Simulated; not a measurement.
# V_Zn (−1) in a 40-atom cell of KZnF3 (Pm-3m), part 2 of 2

How does the lattice of KZnF3 (Pm-3m) respond to V_Zn at charge −1, and which states lie at the filling edge? The model is a cell of 40 host atoms with 1 Zn taken out.

Plane-wave PAW DFT, PBEsol, PBE and r2SCAN; relaxation and single points of a defect supercell at fixed charge in a uniform background.

So far: Set-up; Geometry, PBEsol.

### 3. Single point

Level of this step: plane-wave PAW DFT, PBEsol; single point of a charged defect supercell on the structure relaxed with PBEsol.

This run also reports how far each state near the gap is spread, and the spin density at the nuclei.

Contents of qm1_M1.point/input.yaml:

```yaml
crystal:
  checkpoint: "../qm1_M1.relax_smeared.run"
  host: checkpoint
total_charge: -1
basis:
  ecutwfc: 420
  xc_grid: 2
hamiltonian:
  xc: pbesol
kpoints:
  mp_grid: { grid: [1, 1, 1], shift: [0.25, 0.25, 0.25] }
magnetization:
  spin_polarized: true
  initial_magnetization: 1
  spin_locking: { lock_magnetization: hard }
scf:
  occupations: { method: fermi_dirac, width: 0.01 }
  max_iter: 100
output:
  forces: true
  eigenvalues: true
  charged_corrections:
    epsilon: 2.43
    static_epsilon: 9.94
    defect_position: [0.75, 0.25, 0.25]
  eigenstates: { localisation: true }
  populations: true
  efg: {}
checkpoint:
  read: "../qm1_M1.relax_smeared.run"
  write: "../qm1_M1.point.run"
  compress: false
  write_wavefunctions: false
  write_every: 100000
```

Started as:

```bash
$ dft run input.yaml --threads 4 --pin off --max-ram 6594MiB --backend cpu --events-out ev --progress --plain --runs-dir out
```

Numbers of over 12 decimals in the logs are rounded to 6 here.

Log:

```text
[...]
crystal.checkpoint: the structure is that of <dir>, a `relax` run, at its step 4: its result, under pbesol at a charge of -1 e; 39 atoms read, 0 with a starting moment; crystal.structure_sha256 for this input is
[...]
Crystal: 39 atoms, lattice volume = 532.195 Å³
Basis set: ecut = 420 eV, 10395 PW (Γ), exchange–correlation on 120×120×120 points (8 copies of the dense FFT grid, shifted against one another)
Bands: 202, of which v1, the nominal top of the filled ones, is band 163 counted from 1 (162 counted from 0)
Symmetry: 1 space group operations
[...]
k-points: 1
[...]
Stability of the state it starts from, as read at its close in the collinear treatment: not read negative (Ritz values of 1 − χ₀K, real part plus size of imaginary part, from 0.96 to 1.1, by its mixing steps under no symmetry); [...]
Starting moments: Σ|m| = 1 μB on 39 of 39 sites; this step starts from the density that it was given
[...]
SCF iter   1: F=—  HF=-54330.370991 eV  |F-HF|=—  |Δ(HF+E_count)|=         —  Δρ=2.17e-6 (↑2.90e-7 ↓2.17e-6)  dr2=3.46e-8  dr2_m=5.30e-9  M=1.000 μB ∫|m|=1.089 μB  β_m=0.30  ethr=3.36e-11  ⟨swp⟩=3.0  Hψ=1000  notcnv=0
[...]
spin=Collinear: Kerker preconditioning applied to the charge; magnetization (m = ρ↑ − ρ↓) channel mixes plain (no charge-response kernel on spin).
SCF iter   2: F=—  HF=-54330.370991 eV  |F-HF|=—  |Δ(HF+E_count)|=   6.82e-9  Δρ=7.19e-6 (↑2.90e-7 ↓7.19e-6)  dr2=3.14e-7  dr2_m=6.07e-8  M=1.000 μB ∫|m|=1.089 μB  β_m=0.19  ethr=1.06e-11  ⟨swp⟩=3.0  Hψ=909  notcnv=0  recentre
SCF iter   3: F=-54330.370991 eV  HF=-54330.370991 eV  |F-HF|=4.58e-10  |Δ(HF+E_count)|=   7.16e-9  Δρ=3.03e-7 (↑2.14e-7 ↓3.03e-7)  dr2=1.33e-9  dr2_m=9.45e-11  M=1.000 μB ∫|m|=1.089 μB  ethr=1.06e-11  ⟨swp⟩=2.0  Hψ=951  notcnv=0
SCF 1 converged in 3 iterations: F = -54330.370991 eV  dr2 = 1.33e-9
[...]
SCF converged after 3 iterations
[...]
Magnetization: 1.0000 μB (163.0000 up, 162.0000 down)
Absolute magnetization: 1.0918 μB (∫|ρ↑−ρ↓|, with the PAW one-centre terms)
[...]
Per-site moments (μB) at R_I (Å): [(-0.00028585, 1.125394), (0.088391, 0.770947), (0.057773, 0.771036), [... 36 left out ...]
Free energy (F): -54330.370991 eV
[...]
Internal energy: -54330.357129 eV  (E = F + TS)
E sigma→0 (E₀):  -54330.364060 eV
Entropy (-TS):   -0.013862 eV (-0.355 meV/atom)
Fermi energy:    3.497169 (↑ 5.971072, ↓ 3.497169) eV
[...]
--- Forces (eV/Å), atoms counted from 1 ---
  atom   1  K      0.01088794    -0.00640558    -0.00644409
  atom   2  Zn    -0.00154167    -0.00119848     0.00553616
  atom   3  F     -0.00538332    -0.00076877    -0.00221072
  [... 7 atoms left out ...]
  atom  11  K      0.00860978     0.00532698    -0.00538885
  [... 10 atoms left out ...]
  atom  22  F      0.00542385     0.00279559    -0.00072732
  atom  23  F      0.00225421     0.00275798    -0.00119353
  atom  24  F     -0.00115660     0.00310190     0.00389073
  [... 4 atoms left out ...]
  atom  29  F     -0.00180436     0.00263152    -0.00340879
  atom  30  K     -0.01091302     0.00574130    -0.00663250
  [... 2 atoms left out ...]
  atom  33  F      0.00104786    -0.00004927    -0.00132553
  [... 1 atom left out ...]
  atom  35  K     -0.00980716     0.00313067     0.00365293
  [... 4 atoms left out ...]
  max |Σ_I F_I| component: 7.66e-6 eV/Å
--- PAW observables at the nuclei: V_zz in 10²¹ V/m², potentials from the cell's mean, atoms counted from 1 ---
  atom   1  K  V_zz =    -0.571273   η = 0.1482   by run symmetry: allowed
            electrostatic potential = -2065.753786 V   contact ρ = 34665.028182 e/Å³   contact ρ_s (e/Å³): all electrons -0.007770, valence -0.007847
  [... 2 lines on atoms farther from the defect left out ...]
  atom   3  F  V_zz =    +9.739562   η = 0.0057   by run symmetry: allowed
[...]
atom  11  K  V_zz =    -0.575047   η = 0.1711   by run symmetry: allowed
[...]
atom  22  F  V_zz =    +9.746534   η = 0.0063   by run symmetry: allowed
[...]
atom  23  F  V_zz =    +9.695694   η = 0.0061   by run symmetry: allowed
[...]
atom  24  F  V_zz =    +9.707317   η = 0.0064   by run symmetry: allowed
[...]
atom  29  F  V_zz =    +9.704493   η = 0.0057   by run symmetry: allowed
[...]
atom  30  K  V_zz =    -0.564986   η = 0.2276   by run symmetry: allowed
[...]
atom  33  F  V_zz =    +9.697411   η = 0.0054   by run symmetry: allowed
[...]
atom  35  K  V_zz =    -0.576294   η = 0.1573   by run symmetry: allowed
[...]
--- Charged-cell corrections in eV (Makov–Payne, q = -1.000 e, ε = 2.430 of the electrons, 9.940 with the ions) ---
[...]
E_corr1          = +1.037362  (monopole, q²α_M/2εL)
  F Makov-Payne    = n/a  (the rows are of the electrons' constant alone; dft place-levels tells what screens the charge)
[...]
--- Band table (eV) ---
[...]
--- Löwdin populations: 39 sites ---
  site symbol       q [e]    m [muB]
     0      K      8.1959    -0.0006
     1     Zn     10.3956     0.0776
     2      F      7.6770     0.0648
  [... 7 atoms left out ...]
    10      K      8.1959    -0.0006
  [... 10 atoms left out ...]
    21      F      7.6769     0.0649
    22      F      7.6776     0.0639
    23      F      7.6774     0.0641
  [... 4 atoms left out ...]
    28      F      7.6775     0.0640
    29      K      8.1959    -0.0006
  [... 2 atoms left out ...]
    32      F      7.6776     0.0639
  [... 1 atom left out ...]
    34      K      8.1959    -0.0006
  [... 4 atoms left out ...]
  spilling = 0.004812 (of n_electrons = 325.000000)
```

The job ended after 15 s (4 threads of Arm Neoverse V1, shared host; peak memory 1.3 GiB).

States next to the filling edge at the first k-point, on the run's own zero (eigenstates.tsv). The participation number counts the atoms that a state is spread over, of 39; bands count from 0.

```csv
spin,band,energy (eV),occupation,participation,largest share on,share
down,157,3.048,1.00,16.5,Zn31,0.11
down,158,3.115,1.00,17.7,Zn12,0.09
down,159,3.224,1.00,12.4,Zn17,0.16
down,160,3.225,1.00,12.5,Zn17,0.16
down,161,3.497,0.51,16.3,Zn31,0.12
down,162,3.497,0.49,16.2,Zn2,0.15
down,163,8.622,0.00,29.3,Zn17,0.08
down,164,10.101,0.00,22.1,Zn36,0.12
down,165,10.102,0.00,22.2,Zn7,0.13
down,166,10.450,0.00,18.3,Zn17,0.17
down,167,11.229,0.00,23.7,Zn31,0.10
up,157,2.879,1.00,18.1,Zn2,0.10
up,158,3.037,1.00,17.8,Zn12,0.09
up,159,3.175,1.00,15.7,Zn17,0.14
up,160,3.176,1.00,15.7,Zn17,0.14
up,161,3.329,1.00,16.1,Zn2,0.15
up,162,3.331,1.00,16.1,Zn31,0.12
up,163,8.605,0.00,29.3,Zn17,0.08
up,164,10.077,0.00,22.2,Zn36,0.12
up,165,10.078,0.00,22.3,Zn7,0.13
up,166,10.433,0.00,18.3,Zn17,0.17
up,167,11.197,0.00,23.7,Zn31,0.10
```

Valence electrons by atom (Löwdin), nearest atoms first, with the excess over far atoms of the same element, which can also hold differences between inequivalent host sites (the log counts sites from 0):

```csv
atom,distance from the centre (Å),electrons,excess
F33,2.18,7.678,-0.038
F24,2.18,7.677,-0.038
F22,2.18,7.677,-0.039
F3,2.18,7.677,-0.039
F29,2.19,7.677,-0.038
F23,2.19,7.678,-0.038
K30,3.32,8.196,-
K11,3.33,8.196,-
```

The largest moments in the atoms' spheres: Zn2 0.09, Zn26 0.09, Zn31 0.09, F22 0.06, F3 0.06, F24 0.06 μB.

Contact couplings A = (2/3) μ0 ge μB gN μN ρs / (2S h), for each element's most abundant magnetic isotope:

```csv
atom,isotope,distance from the centre (Å),contact spin density (e/Å³),A (MHz)
Zn2,67Zn,4.05,-0.297,-12.3
Zn26,67Zn,4.05,-0.293,-12.2
Zn31,67Zn,4.05,-0.292,-12.1
F3,19F,2.18,0.0193,12.0
F22,19F,2.18,0.0192,12.0
F24,19F,2.18,0.0189,11.8
F29,19F,2.19,0.0189,11.8
F33,19F,2.18,0.0188,11.7
F23,19F,2.19,0.0188,11.7
Zn7,67Zn,5.73,-0.185,-7.7
```

### 4. Single point, PBE

PBE on the same structure is run to see how far the result rests on the functional, though not on the errors that semilocal functionals share.

qm1_M1.pbe/input.yaml, as its differences from qm1_M1.point/input.yaml of step 3:

```diff
@@ -8,3 +8,3 @@
 hamiltonian:
-  xc: pbesol
+  xc: pbe
 kpoints:
@@ -25,8 +25,5 @@
     defect_position: [0.75, 0.25, 0.25]
-  eigenstates: { localisation: true }
-  populations: true
-  efg: {}
 checkpoint:
   read: "../qm1_M1.relax_smeared.run"
-  write: "../qm1_M1.point.run"
+  write: "../qm1_M1.pbe.run"
   compress: false
```

Log:

```text
[...]
Warning: checkpoint.read: hamiltonian.xc differs: saved pbesol, current pbe; the SCF iterates under this deck's functional from the saved state
[...]
Crystal: 39 atoms, lattice volume = 532.195 Å³
Basis set: ecut = 420 eV, 10395 PW (Γ), exchange–correlation on 120×120×120 points (8 copies of the dense FFT grid, shifted against one another)
Bands: 202, of which v1, the nominal top of the filled ones, is band 163 counted from 1 (162 counted from 0)
Symmetry: 1 space group operations
[...]
k-points: 1
[...]
iter 1 solved again at ethr=1.90e-4 eV; its pass at ethr=3.10e-3 eV (dr2=6.17e-1 eV) is discarded
[...]
SCF iter  18: F=-54961.064546 eV  HF=-54961.064546 eV  |F-HF|=8.23e-8  |Δ(HF+E_count)|=   1.01e-8  Δρ=3.63e-6 (↑7.10e-7 ↓3.63e-6)  dr2=9.64e-8  dr2_m=1.49e-8  M=1.000 μB ∫|m|=1.084 μB  ethr=3.08e-11  ⟨swp⟩=6.5  Hψ=1557  notcnv=0
[...]
Fermi energy:    3.627688 (↑ 6.158025, ↓ 3.627688) eV
[...]
--- Forces (eV/Å), atoms counted from 1 ---
  atom   1  K      0.02919184    -0.02347678    -0.02295128
  atom   2  Zn    -0.00153090    -0.00098123     0.00585214
  atom   3  F     -0.30999733    -0.00072924    -0.00219868
  [... 7 atoms left out ...]
  atom  11  K      0.02533455     0.02166349    -0.02236583
  [... 10 atoms left out ...]
  atom  22  F      0.31022728     0.00309177    -0.00040099
  atom  23  F      0.00242584     0.30716538    -0.00119807
  atom  24  F     -0.00127297     0.00319007     0.30818701
  [... 4 atoms left out ...]
  atom  29  F     -0.00216166     0.00270968    -0.30765995
  atom  30  K     -0.02810019     0.02330093    -0.02301398
  [... 2 atoms left out ...]
  atom  33  F      0.00074243    -0.30449990    -0.00134165
  [... 1 atom left out ...]
  atom  35  K     -0.02748048     0.01866485     0.01915570
  [... 4 atoms left out ...]
  max |Σ_I F_I| component: 4.08e-6 eV/Å
[...]
E_corr1          = +1.037362  (monopole, q²α_M/2εL)
[...]
--- Band table (eV) ---
[...]
[key lines of the parts left out:]
SCF converged after 18 iterations
Magnetization: 1.0000 μB (163.0000 up, 162.0000 down)
Free energy (F): -54961.064546 eV
```

It took 22 s on 4 threads; peak memory 1.4 GiB.

Under PBE at one point at (¼, ¼, ¼) the largest force component on this structure is 0.31 eV/Å, so it isn't at rest in these settings. Filled and empty levels lie 0.00 eV apart, against 0.00 eV under PBEsol at the same k-points.

The largest moments in the atoms' spheres: Zn2 0.09, Zn26 0.09, Zn31 0.09, F22 0.06, F3 0.06, F24 0.06 μB.

### 5. Single point, r2SCAN

r2SCAN on the same structure is run to see how far the result rests on the functional, though not on the errors that semilocal functionals share.

qm1_M1.r2scan/input.yaml, as its differences from qm1_M1.pbe/input.yaml of step 4:

```diff
@@ -5,6 +5,6 @@
 basis:
-  ecutwfc: 420
+  ecutwfc: 500
   xc_grid: 2
 hamiltonian:
-  xc: pbe
+  xc: r2scan
 kpoints:
@@ -26,4 +26,3 @@
 checkpoint:
-  read: "../qm1_M1.relax_smeared.run"
-  write: "../qm1_M1.pbe.run"
+  write: "../qm1_M1.r2scan.run"
   compress: false
```

Log:

```text
[...]
Warning: This run holds its total moment fixed (magnetization.spin_locking.lock_magnetization: hard) and mixes its density by anderson or broyden (scf.mixing.algorithm, typed or taken by auto). [...]
[...]
Crystal: 39 atoms, lattice volume = 532.195 Å³
Basis set: ecut = 500 eV, 13517 PW (Γ), exchange–correlation on 120×120×120 points (8 copies of the dense FFT grid, shifted against one another)
Bands: 202, of which v1, the nominal top of the filled ones, is band 163 counted from 1 (162 counted from 0)
Symmetry: 1 space group operations
[...]
k-points: 1
[...]
Starting moments: Σ|m| = 1 μB on 39 of 39 sites
[...]
Fermi energy:    3.195635 (↑ 6.021413, ↓ 3.195635) eV
[...]
--- Forces (eV/Å), atoms counted from 1 ---
  atom   1  K      0.02482792    -0.01960112    -0.01997012
  atom   2  Zn    -0.00020651     0.00233805     0.00456780
  atom   3  F      0.02387933    -0.00039887    -0.00227100
  [... 7 atoms left out ...]
  atom  11  K      0.02105825     0.01848167    -0.01842094
  [... 10 atoms left out ...]
  atom  22  F     -0.02263011     0.00300639    -0.00106178
  atom  23  F      0.00218683    -0.02617513    -0.00168370
  atom  24  F     -0.00177792     0.00332720    -0.02248783
  [... 4 atoms left out ...]
  atom  29  F     -0.00177564     0.00361845     0.02540958
  atom  30  K     -0.02381845     0.01943554    -0.01925265
  [... 2 atoms left out ...]
  atom  33  F      0.00135852     0.02439731    -0.00132731
  [... 1 atom left out ...]
  atom  35  K     -0.02293333     0.01591197     0.01545919
  [... 4 atoms left out ...]
  max |Σ_I F_I| component: 1.37e-2 eV/Å
[...]
E_corr1          = +1.037362  (monopole, q²α_M/2εL)
[...]
--- Band table (eV) ---
[...]
[key lines of the parts left out:]
SCF converged after 26 iterations
Magnetization: 1.0000 μB (163.0000 up, 162.0000 down)
Free energy (F): -55086.792455 eV
```

The job ended after 49 s (4 threads; peak memory 1.8 GiB).

Under r2SCAN at one point at (¼, ¼, ¼) the largest force component on this structure is 0.04 eV/Å. Filled and empty levels lie 0.00 eV apart, against 0.00 eV under PBEsol at the same k-points.

The largest moments in the atoms' spheres: Zn2 0.09, Zn26 0.09, Zn31 0.09, F22 0.06, F3 0.06, F24 0.06 μB.

Against step 4 (now r2SCAN and cutoff 500 eV), the absolute moment goes from 1.09 to 1.14 μB.

### 6. What came out

| Property | Result |
| --- | --- |
| charge | −1 |
| total moment | 1.00 μB, locked in the input |
| energy gained in the first finished relaxation of this state as set up | 1.50 eV, from the randomly displaced start |
| largest displacement from the ideal sites (PBEsol) | 0.18 Å |
| atoms nearest to the centre (PBEsol) | F 2.18, F 2.18, F 2.18, F 2.18, F 2.19, F 2.19 Å |
| states at the filling edge | filled in part |
| largest moment in an atom's sphere | 0.09 μB on Zn2; 2 others come within a tenth of that |
| largest moment in an atom's sphere | 0.09 μB on Zn2; 2 others come within a tenth of that |
| largest moment in an atom's sphere | 0.09 μB on Zn2; 2 others come within a tenth of that |

What this shows: At charge −1 the cell relaxes by 1.50 eV from its start (a figure that depends in part on that start) in its first finished relaxation; after the last one (PBEsol) atoms stand up to 0.18 Å from the ideal sites. The energy fell by 1.500 eV from the randomly displaced start; against the sites as typed, K1 ends farthest off, by 0.18 Å, once the mean shift is taken out. Under PBEsol at one point at (¼, ¼, ¼), some levels at the filling edge are filled in part, under a smearing of 0.01 eV. Under PBEsol the spin or a carrier reads as spread out; as far as it is, those hyperfine couplings shrink as the cell grows and aren't those of a centre alone. Under PBE at one point at (¼, ¼, ¼) the largest force component on this structure is 0.31 eV/Å, so it isn't at rest in these settings. Fixed occupations did not converge here, and a width of 0.01 eV did. Limits: one k-point off the zone centre stands for the whole zone; the images are only 8.1 Å apart; PBEsol makes the gap too small and tends to spread out bound carriers.

[Logs are printed without paths, hosts, clocks, repeated set-up lines and the standing remarks that a program may print on its own settings, such as how far it seeks lower states.]

[Hosts, paths, dates, database ids (printed as entryN), source tags and the programs' standing remarks are cut or masked in the printed files.]

[A defect's name tells the site on which it was built; relaxed atoms can leave that site.]

[For some hosts the program warned that the k-mesh of the response run may be too coarse for force constants and the static dielectric constant; such warnings are not shown here.]
